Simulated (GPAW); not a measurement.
Records of electronic-structure calculations.

```cif
data_alas
_symmetry_space_group_name_H-M 'F-43m'
_symmetry_Int_Tables_number 216
_cell_length_a 5.6608
_cell_length_b 5.6608
_cell_length_c 5.6608
_cell_angle_alpha 90.000
_cell_angle_beta 90.000
_cell_angle_gamma 90.000
_cell_volume 181.40
loop_
_atom_site_label
_atom_site_type_symbol
_atom_site_symmetry_multiplicity
_atom_site_Wyckoff_symbol
_atom_site_fract_x
_atom_site_fract_y
_atom_site_fract_z
_atom_site_occupancy
As1 As 4 c 0.25000 0.25000 0.25000 1
Al1 Al 4 a 0.00000 0.00000 0.00000 1
_calc_subject 'Optical response of AlAs'
_calc_method 'DFT, PBE, plane-wave PAW (GPAW data sets), scalar-relativistic, RPA, optical limit'
_calc_program 'GPAW 26.7.0'
_calc_settings 'response mesh 11×11×11, line width 0.12 eV, local field cutoff 50 eV, cutoff 550 eV, RPA kernel'
_calc_cost '1 run, 5.7 s in all on 1 thread of Arm Neoverse V2, shared host (the runs of this entry)'
_calc_notes 'Excitons and phonon-assisted transitions are missing; PBE gaps are as a rule too small, which pulls the onset down and ε∞ up. Distinct maxima of Im ε, read by a parabola through the highest points, lie at 3.07 eV (8.4), 4.25 eV (25), 4.98 eV (15) and 5.46 eV (13).'
_calc_electronic_dielectric_constant_eps_infinity_mean_over_x_y_and_z_by_symmetry_where_fewer_were_run_rpa '8.82'
_calc_main_peak_of_im_epsilon_first_axis '4.25 eV'
```

[Machine, clock and banner lines and Python warnings are left out of the logs.]

[Logs are printed without paths, hosts, clocks, repeated set-up lines and the standing remarks that a program may print on its own settings, such as how far it seeks lower states.]

[Hosts, paths, dates, database ids (printed as entryN), source tags and the programs' standing remarks are cut or masked in the printed files.]
